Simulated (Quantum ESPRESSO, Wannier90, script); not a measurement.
# TB2J couplings of CrI2 against self-consistent energies, part 2 of 2

Aim: exchange couplings of CrI2 from a Wannier model, and a test of them on the energies of other orders.

Quantum ESPRESSO, Wannier90 and TB2J; PBE with U = 3.5 eV on Cr, plane waves, collinear spins.

So far. Step 2 (The magnetic state): The run ends ferromagnetic, in the typed pattern.

## Step 8: Order with parallel moments +

Level of this step: PBE+U plane-wave DFT, collinear spins, PseudoDojo norm-conserving scalar-relativistic potentials (Quantum ESPRESSO).

Each order is converged on its own, with no rigid moments, to test what the couplings predict.

The input, order.in:

```
&control
  calculation = 'scf', prefix = 'w', outdir = './tmp', pseudo_dir = './pseudo'
/
&system
  ibrav = 0, nat = 3, ntyp = 2
  ecutwfc = 71
  occupations = 'smearing', smearing = 'fd', degauss = 0.003675
  nspin = 2
  starting_magnetization(1) = 0.321
/
&electrons
  conv_thr = 1e-07, mixing_beta = 0.25, mixing_mode = 'local-TF', electron_maxstep = 100
/
CELL_PARAMETERS angstrom
 3.93545200 -1.97348300 0.00000000
 3.93545200 1.97348300 0.00000000
 -3.47249500 0.00000000 7.31389600
ATOMIC_SPECIES
 Cr 1.0 Cr.upf
 I 1.0 I.upf
ATOMIC_POSITIONS crystal
 Cr 0.00000000 0.00000000 0.00000000
 I 0.27636300 0.27636300 0.77673800
 I 0.72363700 0.72363700 0.22326200
K_POINTS automatic
 9 9 4 0 0 0
HUBBARD ortho-atomic
 U Cr-3d 3.5
```

Command:

```
$ OMP_NUM_THREADS=1 mpirun -n 4 pw.x -nk 4 -in order.in > order.out
```

What it wrote:

```text
[excerpt: banner, timings and solver notes left out]
[banner, memory and clock lines left out]
     bravais-lattice index     =            0
     lattice parameter (alat)  =       8.3196  a.u.
     unit-cell volume          =     766.6610 (a.u.)^3
     number of atoms/cell      =            3
     number of atomic types    =            2
     number of electrons       =        28.00
[...]
ewald contribution        =    -101.02754725 Ry
     Hubbard energy            =       0.07045207 Ry
     total magnetization       =     4.00 Bohr mag/cell
     absolute magnetization    =     4.55 Bohr mag/cell
     convergence has been achieved in  12 iterations
     XML data file, charge density, pseudopotentials, collected wavefunctions
                                        0.00s GPU  (    2129 calls)
     Hubbard U routines
     Hubbard U routines
[key lines of the parts left out:]
!    total energy              =    -229.75006298 Ry
the Fermi energy is     4.2014 ev
```

The job ended after 2.9 min (4 MPI ranks of Arm Neoverse V1, shared host).

The typed signs were kept, and the largest moment is 3.79 μB.

## Step 9: Order antiferro q=(1/2,1/2,0) +−

The next order is run with the same settings on a mesh of roughly like spacing.

The input, order.in:

```
&control
  calculation = 'scf', prefix = 'w', outdir = './tmp', pseudo_dir = './pseudo'
/
&system
  ibrav = 0, nat = 6, ntyp = 3
  ecutwfc = 71
  occupations = 'smearing', smearing = 'fd', degauss = 0.003675
  nspin = 2
  starting_magnetization(1) = 0.321
  starting_magnetization(2) = -0.321
/
&electrons
  conv_thr = 1e-07, mixing_beta = 0.25, mixing_mode = 'local-TF', electron_maxstep = 100
/
CELL_PARAMETERS angstrom
 7.87090400 -3.94696600 0.00000000
 7.87090400 0.00000000 0.00000000
 -3.47249500 0.00000000 7.31389600
ATOMIC_SPECIES
 Cr1 1.0 Cr.upf
 Cr2 1.0 Cr.upf
 I 1.0 I.upf
ATOMIC_POSITIONS crystal
 Cr1 0.00000000 0.00000000 0.00000000
 Cr2 0.50000000 0.00000000 0.00000000
 I 0.00000000 0.27636300 0.77673800
 I 0.50000000 0.27636300 0.77673800
 I 0.00000000 0.72363700 0.22326200
 I 0.50000000 0.72363700 0.22326200
K_POINTS automatic
 9 9 4 0 0 0
HUBBARD ortho-atomic
 U Cr1-3d 3.5
 U Cr2-3d 3.5
```

What it wrote:

```text
[excerpt: banner, timings and solver notes left out]
[banner, memory and clock lines left out]
     bravais-lattice index     =            0
     lattice parameter (alat)  =      16.6392  a.u.
     unit-cell volume          =    1533.3221 (a.u.)^3
     number of atoms/cell      =            6
     number of atomic types    =            3
     number of electrons       =        56.00
[...]
ewald contribution        =    -202.05509450 Ry
     Hubbard energy            =       0.14180611 Ry
     total magnetization       =    -0.00 Bohr mag/cell
     absolute magnetization    =     9.09 Bohr mag/cell
     convergence has been achieved in  13 iterations
     XML data file, charge density, pseudopotentials, collected wavefunctions
                                        0.00s GPU  (    4061 calls)
     Hubbard U routines
     Hubbard U routines
[key lines of the parts left out:]
!    total energy              =    -459.50048341 Ry
the Fermi energy is     4.0475 ev
```

Elapsed: 19 min, on 4 MPI ranks; 78 min of CPU time.

The typed signs were kept, and the largest moment is 3.78 μB.

## Step 10: Order antiferro q=(0,1/2,0) +−

The next order is run with the same settings on a mesh of roughly like spacing.

This run holds the same structure in another cell (a 8.805 → 4.403 Å, b 7.871 → 8.805 Å, α 115.4 → 112.5°, γ 26.6 → 53.3°).

order.in: that of step 9 with these lines changed.

```diff
@@ -15,4 +15,4 @@
 CELL_PARAMETERS angstrom
- 7.87090400 -3.94696600 0.00000000
- 7.87090400 0.00000000 0.00000000
+ 3.93545200 -1.97348300 0.00000000
+ 7.87090400 3.94696600 0.00000000
  -3.47249500 0.00000000 7.31389600
@@ -24,9 +24,9 @@
  Cr1 0.00000000 0.00000000 0.00000000
- Cr2 0.50000000 0.00000000 0.00000000
- I 0.00000000 0.27636300 0.77673800
- I 0.50000000 0.27636300 0.77673800
- I 0.00000000 0.72363700 0.22326200
- I 0.50000000 0.72363700 0.22326200
+ Cr2 0.00000000 0.50000000 0.00000000
+ I 0.27636300 0.13818150 0.77673800
+ I 0.27636300 0.63818150 0.77673800
+ I 0.72363700 0.36181850 0.22326200
+ I 0.72363700 0.86181850 0.22326200
 K_POINTS automatic
- 9 9 4 0 0 0
+ 9 5 4 0 0 0
 HUBBARD ortho-atomic
```

What it wrote:

```text
[excerpt: banner, timings and solver notes left out]
[banner, memory and clock lines left out]
     bravais-lattice index     =            0
     lattice parameter (alat)  =       8.3196  a.u.
     unit-cell volume          =    1533.3221 (a.u.)^3
     number of atoms/cell      =            6
     number of atomic types    =            3
     number of electrons       =        56.00
[...]
ewald contribution        =    -202.05509450 Ry
     Hubbard energy            =       0.14223665 Ry
     total magnetization       =     0.00 Bohr mag/cell
     absolute magnetization    =     8.94 Bohr mag/cell
     convergence has been achieved in  13 iterations
     XML data file, charge density, pseudopotentials, collected wavefunctions
                                        0.00s GPU  (    3487 calls)
     Hubbard U routines
     Hubbard U routines
[key lines of the parts left out:]
!    total energy              =    -459.49912115 Ry
the Fermi energy is     4.1066 ev
```

Elapsed: 13 min, on 4 MPI ranks; 52 min of CPU time.

The typed signs were kept, and the largest moment is 3.77 μB.

## Step 11: The test

With E = −Σ J e·e over ordered pairs, the couplings give each order's energy by summing J times the product of the signs. Wavevectors q are fractions of the reciprocal vectors of the primitive cell. Both columns are counted from the first order, in meV a magnetic atom.

```csv
order,largest moment (μB),self-consistent,from the couplings
ferro +,3.79,0.0,0.0
"antiferro q=(1/2,1/2,0) +−",3.78,-2.4,2.5
"antiferro q=(0,1/2,0) +−",3.77,6.8,16.3
```

## Step 12: What came out

| Quantity | Value |
| --- | --- |
| energy of antiferro q=(1/2,1/2,0) +− above the first order | -2.4 meV self-consistent, 2.5 meV from the couplings |
| energy of antiferro q=(0,1/2,0) +− above the first order | 6.8 meV self-consistent, 16.3 meV from the couplings |

**Reading.** For antiferro q=(1/2,1/2,0) +− the couplings predict 2.5 meV and the self-consistent runs give -2.4 meV; the difference is too small for these meshes to test. For antiferro q=(0,1/2,0) +− the couplings predict 16.3 meV and the self-consistent runs give 6.8 meV, a ratio of 2.39. Of the orders run, antiferro q=(1/2,1/2,0) +− lies lowest, which the couplings don't find. The couplings were taken on one mesh alone. The couplings reach to 7.9 Å, describe small rotations about one state, and rest on the on-site splitting alone; TB2J also has known faults with misplaced Wannier centres. Other orders than these were not tried. The cell comes from a database of computed structures and need not be a phase that has been made.

[Logs and program files are shortened in this print: banners, set-up blocks, solver, clock and traceback lines can be left out without a mark of their own.]

[Logs are printed without paths, hosts, clocks, repeated set-up lines and the standing remarks that a program may print on its own settings, such as how far it seeks lower states.]

[Hosts, paths, dates, database ids (printed as entryN), source tags and the programs' standing remarks are cut or masked in the printed files.]

[Where a cell is said to come from a database of computed structures, the database is the Materials Project.]

[Lattice constants of own cells that a recipe calls measured were typed without a cited source.]

[This study's Quantum ESPRESSO runs used version 7.5.]
